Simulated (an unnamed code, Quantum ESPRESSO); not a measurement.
# BeS (F-43m): what a setting does to the phonons, part 4 of 5

Which settings are enough for the phonons of BeS (F-43m)?

Quantum ESPRESSO 7.5; DFT LDA, scalar-relativistic, plane waves, PseudoDojo norm-conserving pseudopotentials.

So far. Step 12 (Linear response at Γ, alpha_mix 0.9): The highest optical mode without the LO-TO term lies at 593.6 cm⁻¹, +0.0 from the run before; 21 response iterations. The relaxed cell has a = 4.796 Å (conventional setting).

The database entry behind the starting cell differs from later determinations by our own check (0.1 to 0.3 % short, probably kX units), so it need not match the best structure at ambient conditions.

**21. Zone-centre response, k mesh 6×6×6**

It starts from a fresh copy of the ground state of step 20.

ph.in reads:

```
phonons
 &inputph
    prefix='x',
    outdir='./tmp',
    fildyn='s.dyn',
    tr2_ph=1.0d-18,
    epsil=.true.,
 /
0.000000000 0.000000000 0.000000000
```

Launch:

```
$ OMP_NUM_THREADS=1 mpirun -n 4 ph.x -nk 4 -in ph.in > ph.out
```

Output:

```text
[banners, grids, parts of the stress and lines that vanish by symmetry left out]
[banner, memory and clock lines left out]
Program PHONON v.7.5

[...]
Exchange-correlation= PW
                           (   1   4   0   0   0   0   0)
[...]
kinetic-energy cut-off    =      88.0000  Ry
     charge density cut-off    =     352.0000  Ry
     convergence threshold     =      1.0E-18
[...]
Exchange-correlation= PW
                           (   1   4   0   0   0   0   0)
[...]
q = (   0.0000000   0.0000000   0.0000000 )
     25 Sym.Ops. (with q -> -q+G )
     G cutoff =  366.1539  (  20827 G-vectors)     FFT grid: ( 40, 40, 40)
     number of k points=    16
[...]
Mode symmetry, T_d (-43m)  point group:
[...]
Dielectric constant
[...]
End of electric fields calculation
          Dielectric constant in cartesian axis
          (       5.617975939       0.000000000       0.000000000 )
[...]
Ey  (        0.00000        1.53685       -0.00000 )
      Ez  (        0.00000       -0.00000        1.53685 )
           atom    2  S     Mean Z*:       -1.60322
      Ex  (       -1.60322       -0.00000       -0.00000 )
      Ey  (       -0.00000       -1.60322       -0.00000 )
      Ez  (       -0.00000       -0.00000       -1.60322 )
          Effective charges Sum: Mean:       -0.06637
[...]
Effective charges (d Force / dE) in cartesian axis with asr applied:
           atom    1  Be    Mean Z*:        1.57003
[...]
atom    2  S     Mean Z*:       -1.57003
[...]
q = (    0.000000000   0.000000000   0.000000000 )
[...]
freq (    1) =       0.062811 [THz] =       2.095152 [cm-1]
     freq (    2) =       0.062811 [THz] =       2.095152 [cm-1]
     freq (    3) =       0.062811 [THz] =       2.095152 [cm-1]
     freq (    4) =      17.800655 [THz] =     593.765922 [cm-1]
     freq (    5) =      17.800655 [THz] =     593.765922 [cm-1]
     freq (    6) =      17.800655 [THz] =     593.765922 [cm-1]
[...]
Mode symmetry, T_d (-43m)  point group:
     freq (   1-   3) =          2.1  [cm-1]   --> T_2  G_15 P_4   I+R
     freq (   4-   6) =        593.8  [cm-1]   --> T_2  G_15 P_4   I+R
```

**22. Linear response at Γ, k mesh 8×8×8**

It starts from a fresh copy of the ground state of step 4.

ph.in is that of step 21.

Output:

```text
[banners, grids, parts of the stress and lines that vanish by symmetry left out]
[banner, memory and clock lines left out]
Program PHONON v.7.5

[...]
Exchange-correlation= PW
                           (   1   4   0   0   0   0   0)
[...]
kinetic-energy cut-off    =      88.0000  Ry
     charge density cut-off    =     352.0000  Ry
     convergence threshold     =      1.0E-18
[...]
Exchange-correlation= PW
                           (   1   4   0   0   0   0   0)
[...]
q = (   0.0000000   0.0000000   0.0000000 )
     25 Sym.Ops. (with q -> -q+G )
     G cutoff =  366.1539  (  20827 G-vectors)     FFT grid: ( 40, 40, 40)
     number of k points=    29
[...]
Mode symmetry, T_d (-43m)  point group:
[...]
Dielectric constant
[...]
End of electric fields calculation
          Dielectric constant in cartesian axis
          (       5.467147296       0.000000000       0.000000000 )
[...]
Ey  (        0.00000        1.53988        0.00000 )
      Ez  (        0.00000        0.00000        1.53988 )
           atom    2  S     Mean Z*:       -1.54892
      Ex  (       -1.54892        0.00000       -0.00000 )
      Ey  (       -0.00000       -1.54892        0.00000 )
      Ez  (        0.00000        0.00000       -1.54892 )
          Effective charges Sum: Mean:       -0.00905
[...]
Effective charges (d Force / dE) in cartesian axis with asr applied:
           atom    1  Be    Mean Z*:        1.54440
[...]
atom    2  S     Mean Z*:       -1.54440
[...]
q = (    0.000000000   0.000000000   0.000000000 )
[...]
freq (    1) =       0.072569 [THz] =       2.420645 [cm-1]
     freq (    2) =       0.072569 [THz] =       2.420645 [cm-1]
     freq (    3) =       0.072569 [THz] =       2.420645 [cm-1]
     freq (    4) =      17.795806 [THz] =     593.604206 [cm-1]
     freq (    5) =      17.795806 [THz] =     593.604206 [cm-1]
     freq (    6) =      17.795806 [THz] =     593.604206 [cm-1]
[...]
Mode symmetry, T_d (-43m)  point group:
     freq (   1-   3) =          2.4  [cm-1]   --> T_2  G_15 P_4   I+R
     freq (   4-   6) =        593.6  [cm-1]   --> T_2  G_15 P_4   I+R
```

The highest optical mode without the LO-TO term lies at 593.6 cm⁻¹, -0.2 from the run before.

**23. Ground state, k mesh 12×12×12**

scf.in reads:

```
 &control
    calculation='scf',
    prefix='x',
    outdir='./tmp',
    pseudo_dir='./pseudo',
    tprnfor=.true.,
    tstress=.true.,
 /
 &system
    ibrav=0,
    nat=2,
    ntyp=2,
    ecutwfc=88.0,
    occupations='fixed',
    nbnd=7,
 /
 &electrons
    conv_thr=1.0d-12,
    mixing_beta=0.7,
    electron_maxstep=100,
 /
ATOMIC_SPECIES
 Be      9.0122  Be.upf
 S      32.0600  S.upf
CELL_PARAMETERS angstrom
    -2.397874952    0.000000000    2.397874952
     0.000000000    2.397874952    2.397874952
    -2.397874952    2.397874952    0.000000000
ATOMIC_POSITIONS crystal
 Be     0.000000000   0.000000000   0.000000000
 S      0.250000000   0.250000000   0.250000000
K_POINTS automatic
 12 12 12 0 0 0
```

Launch:

```
$ OMP_NUM_THREADS=1 mpirun -n 4 pw.x -nk 4 -in scf.in > scf.out
```

Output:

```text
[banners, grids, parts of the stress and lines that vanish by symmetry left out]
[banner, memory and clock lines left out]
Program PWSCF v.7.5

[...]
kinetic-energy cutoff     =      88.0000  Ry
     charge density cutoff     =     352.0000  Ry
     scf convergence threshold =      1.0E-12
[...]
Exchange-correlation= SLA  PW   NOGX NOGC
                           (   1   4   0   0   0   0   0)
[...]
24 Sym. Ops. (no inversion) found
[...]
number of k points=    72
[...]
End of self-consistent calculation
[...]
highest occupied, lowest unoccupied level (ev):     5.7561    8.5868
!    total energy              =     -49.94248122 Ry
[...]
convergence has been achieved in   9 iterations
[...]
atom    1 type  1   force =     0.00000000   -0.00000000    0.00000000
     atom    2 type  2   force =    -0.00000000   -0.00000000    0.00000000
     Total force =     0.000000     Total SCF correction =     0.000000
[...]
total   stress  (Ry/bohr**3)                   (kbar)     P=       -0.13
[...]
XML data file, charge density, pseudopotentials, collected wavefunctions
```

**24. Zone-centre response, k mesh 12×12×12**

It starts from a fresh copy of the ground state of step 23.

ph.in is that of step 22.

Launch:

```
$ OMP_NUM_THREADS=1 mpirun -n 4 ph.x -nk 4 -in ph.in > ph.out
```

Output:

```text
[banners, grids, parts of the stress and lines that vanish by symmetry left out]
[banner, memory and clock lines left out]
Program PHONON v.7.5

[...]
Exchange-correlation= PW
                           (   1   4   0   0   0   0   0)
[...]
kinetic-energy cut-off    =      88.0000  Ry
     charge density cut-off    =     352.0000  Ry
     convergence threshold     =      1.0E-18
[...]
Exchange-correlation= PW
                           (   1   4   0   0   0   0   0)
[...]
q = (   0.0000000   0.0000000   0.0000000 )
     25 Sym.Ops. (with q -> -q+G )
     G cutoff =  366.1539  (  20827 G-vectors)     FFT grid: ( 40, 40, 40)
     number of k points=    72
[...]
Mode symmetry, T_d (-43m)  point group:
[...]
Dielectric constant
[...]
End of electric fields calculation
          Dielectric constant in cartesian axis
          (       5.437264851       0.000000000      -0.000000000 )
[...]
Ey  (       -0.00000        1.54036        0.00000 )
      Ez  (       -0.00000        0.00000        1.54036 )
           atom    2  S     Mean Z*:       -1.54060
      Ex  (       -1.54060        0.00000        0.00000 )
      Ey  (       -0.00000       -1.54060       -0.00000 )
      Ez  (       -0.00000       -0.00000       -1.54060 )
          Effective charges Sum: Mean:       -0.00024
[...]
Effective charges (d Force / dE) in cartesian axis with asr applied:
           atom    1  Be    Mean Z*:        1.54048
[...]
atom    2  S     Mean Z*:       -1.54048
[...]
q = (    0.000000000   0.000000000   0.000000000 )
[...]
freq (    1) =       0.096213 [THz] =       3.209323 [cm-1]
     freq (    2) =       0.096213 [THz] =       3.209323 [cm-1]
     freq (    3) =       0.096213 [THz] =       3.209323 [cm-1]
     freq (    4) =      17.795477 [THz] =     593.593233 [cm-1]
     freq (    5) =      17.795477 [THz] =     593.593233 [cm-1]
     freq (    6) =      17.795477 [THz] =     593.593233 [cm-1]
[...]
Mode symmetry, T_d (-43m)  point group:
     freq (   1-   3) =          3.2  [cm-1]   --> T_2  G_15 P_4   I+R
     freq (   4-   6) =        593.6  [cm-1]   --> T_2  G_15 P_4   I+R
```

The highest optical mode without the LO-TO term lies at 593.6 cm⁻¹, -0.0 from the run before.

**25. The series together: k divisions**

No sum rule. Series, by row:

```tsv
k divisions (longest)	mode 1 (cm⁻¹)	mode 2 (cm⁻¹)	mode 3 (cm⁻¹)	mode 4 (cm⁻¹)	mode 5 (cm⁻¹)	mode 6 (cm⁻¹)	mean ε∞	pressure (GPa)
2	2.73	2.73	2.73	598	598	598	12.34	11.92
3	2.3	2.3	2.3	596.5	596.5	596.5	7.888	2.37
4	2.61	2.61	2.61	594.9	594.9	594.9	6.469	0.59
6	2.1	2.1	2.1	593.8	593.8	593.8	5.618	0.04
8	2.42	2.42	2.42	593.6	593.6	593.6	5.467	-0.01
12	3.21	3.21	3.21	593.6	593.6	593.6	5.437	-0.01
```

Shifts of the modes along the series. Table of frequency less that of the tightest run, optical mode 1 by k divisions:

```tsv
k divisions	frequency less that of the tightest run, optical mode 1 (cm⁻¹)
2.00	4.46
3.00	2.9
4.00	1.27
6.00	0.18
8.00	0.01
12.00	0
```

The optical modes lie up to 4.5 cm⁻¹ from the reference run of the series, and 0.01 cm⁻¹ in the run next to it. These are the frequencies of ph.x before the sum rule.

[end of part 4 of 5]

[Host names and launcher messages were left out of these logs when they were recorded.]

[Logs are printed without paths, hosts, clocks, repeated set-up lines and the standing remarks that a program may print on its own settings, such as how far it seeks lower states.]

[Hosts, paths, dates, database ids (printed as entryN), source tags and the programs' standing remarks are cut or masked in the printed files.]
